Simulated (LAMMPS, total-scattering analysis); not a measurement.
# Total scattering from liquid mixture of hexane and H2O at 420 K

The model: classical molecular dynamics (LAMMPS): MMFF94-type bonds, angles, torsions and radii, charges as in the data file (Halgren, J. Comput. Chem. 17, 490 (1996)) in harmonic and 12-6 forms; SPC/E water (Berendsen, Grigera and Straatsma, J. Phys. Chem. 91, 6269 (1987)); 696 atoms; 33 hexane, 12 H2O placed at random, at 0.676 g/cm^3. The density is set to 0.676 g/cm³. Composition: 33 hexane and 12 H2O; C 28.4, H 69.8, O 1.7 atom %. Production: 21 frames 0.4 ps apart at 420 K, fixed volume (mean pressure 0.2 GPa).

The totals are in Faber–Ziman form. Below 4 Å⁻¹ the partials are summed on the cell's own reciprocal vectors (from 0.32 Å⁻¹) and folded with a Gaussian of σ = 0.07 Å⁻¹; above it they are transforms of g(r) out to 9.8 Å, tapered over the last 40 %. X-rays take neutral-atom form factors, neutrons coherent lengths (C 6.6472, H 6.6681, O 5.8037 fm). Hydrogen is taken as deuterium. G(r) = 4πrρ₀[g(r) − 1] carries the resolution of a Lorch-windowed transform up to 25 Å⁻¹. The patterns are simulated, not measured. Fixed charges and no polarisation: packing, hydrogen bonds, ion pairing where there are ions, and mobility carry the force field's bias.

Q: What peaks of S(Q) and neighbour shells come out?

Density 0.676 g/cm³, ρ₀ = 0.0926 Å⁻³. Mean square displacements over the run: C 34.13, H 40.42, O 50.81 Å²; the sample is a liquid.

Maxima of S(Q), Q in Å⁻¹ (height): X-ray: 1.39 (4.33), 3.15 (0.79), 5.38 (1.58), 8.67 (1.28), 13.29 (1.30), 17.88 (1.16); neutron: 1.36 (2.33), 3.13 (1.19), 6.81 (1.15), 12.69 (1.14), 18.44 (1.08).

```csv
Q (Å⁻¹),X-ray,neutron
0.60,-0.07,0.68
0.85,0.57,0.94
1.10,1.60,1.34
1.35,4.16,2.28
1.60,2.50,1.29
1.85,1.05,0.71
2.10,0.53,0.57
2.35,0.44,0.70
2.60,0.50,0.92
2.85,0.65,1.12
3.10,0.78,1.19
3.35,0.76,1.07
3.60,0.65,0.89
3.85,0.63,0.79
4.10,0.58,0.71
4.35,0.69,0.70
4.60,0.89,0.72
4.85,1.17,0.77
5.10,1.45,0.85
5.35,1.58,0.93
5.60,1.51,0.98
5.85,1.32,1.02
6.10,1.12,1.07
6.35,0.93,1.11
6.60,0.75,1.15
6.85,0.63,1.15
7.10,0.59,1.14
7.35,0.62,1.12
7.60,0.70,1.09
7.85,0.83,1.07
8.10,1.01,1.07
8.35,1.19,1.06
8.60,1.28,1.05
8.85,1.26,1.02
9.10,1.19,0.99
9.35,1.15,0.96
9.60,1.13,0.93
9.85,1.14,0.90
```

Maxima of G(r), r in Å (Å⁻²): X-ray: 0.96 (0.52), 1.51 (10.46), 2.50 (3.08), 3.86 (0.25), 5.38 (0.99); neutron: 1.09 (4.26), 1.73 (0.06), 2.16 (1.79), 2.54 (0.66), 5.07 (0.38).

| pair | first peak (Å) | g there | first minimum (Å) | g there | neighbours | kind | X-ray weight (f = Z) | neutron weight |
| --- | --- | --- | --- | --- | --- | --- | --- | --- |
| H–O | 1.00 | 37.8 | 1.28 | 0.00 | 0.0 O per H, 2.0 H per O | within molecules | 0.03 | 0.02 |
| C–H | 1.09 | 22.8 | 1.40 | 0.00 | 2.3 H per C, 1.0 C per H | within molecules | 0.37 | 0.40 |
| C–C | 1.52 | 20.2 | 1.94 | 0.00 | 1.7 | within molecules | 0.45 | 0.08 |
| H–H | 1.76 | 2.8 | 2.02 | 0.24 | 1.5 | within molecules | 0.08 | 0.49 |
| C–O | 4.73 | 1.2 | 5.74 | 0.95 | no clear end of the shell | between molecules | 0.07 | 0.01 |

Distances within molecules give the sharpest pair functions, and with hydrogen they rule the neutron S(Q) at high Q: H–O 1.00 Å, C–H 1.09 Å, C–C 1.52 Å and H–H 1.76 Å (first peaks only). On the last frame 42 % of the H on O, N or F point at an acceptor of another molecule or at an anion within hydrogen-bond range (2.35 Å to O, N, F; 2.85 Å to Cl, Br, I).

Cost of the run (LAMMPS, dynamics of 48300 steps in all, H81C33O2, 696 atoms): 2.3 min of wall time on 1 thread of Arm Neoverse V1, shared host.

[Logs are printed without paths, hosts, clocks, repeated set-up lines and the standing remarks that a program may print on its own settings, such as how far it seeks lower states.]
